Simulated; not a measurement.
```cif
data_bipbio2
_symmetry_space_group_name_H-M 'P 1'
_symmetry_Int_Tables_number 1
_cell_length_a 4.0735
_cell_length_b 4.0735
_cell_length_c 19.6339
_cell_angle_alpha 90.000
_cell_angle_beta 90.000
_cell_angle_gamma 90.000
_cell_volume 325.79
loop_
_atom_site_label
_atom_site_type_symbol
_atom_site_fract_x
_atom_site_fract_y
_atom_site_fract_z
_atom_site_occupancy
I1 I 0.50000 0.50000 0.59763 1
Bi2 Bi 0.00000 0.00000 0.51123 1
O3 O 0.50000 0.00000 0.45134 1
O4 O 0.00000 0.50000 0.45134 1
Pb5 Pb 0.50000 0.50000 0.39491 1
_calc_subject 'Angle-resolved view of monolayer PbBiIO2'
_calc_method 'DFT, LDA, plane-wave PAW, default files, scalar-relativistic'
_calc_program 'unnamed code'
_calc_settings_of_one_run 'cutoff 420 eV, 6×6×1 k-mesh, Fermi-Dirac occupations, smearing width 0.02 eV, photon energies (21.2, 100, 1486.7, 8047.8, 9251.7) eV, gaussian fwhm 0.15 eV, lorentzian fwhm at zero 0.05 eV, lorentzian slope 0.05 eV per eV, sample temperature 300 K, light unpolarised, analyser angle 90 deg from the beam (unpolarised) or the polarisation (linear), emission gaussian fwhm 0.2 eV, emission angle 60 deg from the normal, DOS method Gaussian, spectral half width 0.05 eV, supercell matrix ([1, 0, 0], [0, 1, 0], [0, 0, 1]), primitive lattice ([4.073462, 0.0, 0.0], [0.0, 4.073462, 0.0], [0.0, 0.0, 19.633947]) Å, paw, dipole on'
_calc_cost '4 runs, 3.1 min in all on 2 threads of Arm Neoverse V2, shared host (the runs of this entry)'
_calc_notes 'The program’s warnings: gradients without spin orbit and xc potential rough in thin density. At 1486.7 eV the valence spectrum has its highest listed peaks within 13 eV at 0.6 eV (I 5p), 1.3 eV (I 5p), 2.6 eV (mixed, I 5p leading) and 11.3 eV (I 5s), and the deeper Bi 5d line at 22.2 eV is higher still (without the spin–orbit splitting that a measurement shows). Spin–orbit coupling is left out, which matters for the heavy atoms here. The affinity uses the Kohn–Sham gap, which is too small, so the true affinity is lower and the true ionisation potential usually higher.'
_calc_ionisation_potential '6.70 eV (upper face; lower face 4.47 eV)'
_calc_electron_affinity_kohn_sham '5.06 eV (slab's lowest empty level against the upper vacuum)'
```

[Logs are printed without paths, hosts, clocks, repeated set-up lines and the standing remarks that a program may print on its own settings, such as how far it seeks lower states.]

[Hosts, paths, dates, database ids (printed as entryN), source tags and the programs' standing remarks are cut or masked in the printed files.]

[Maps of the electrostatic potential energy from the program leave out the sawtooth potential of an applied field or a dipole correction, so their vacuum need not be flat; work functions include it.]
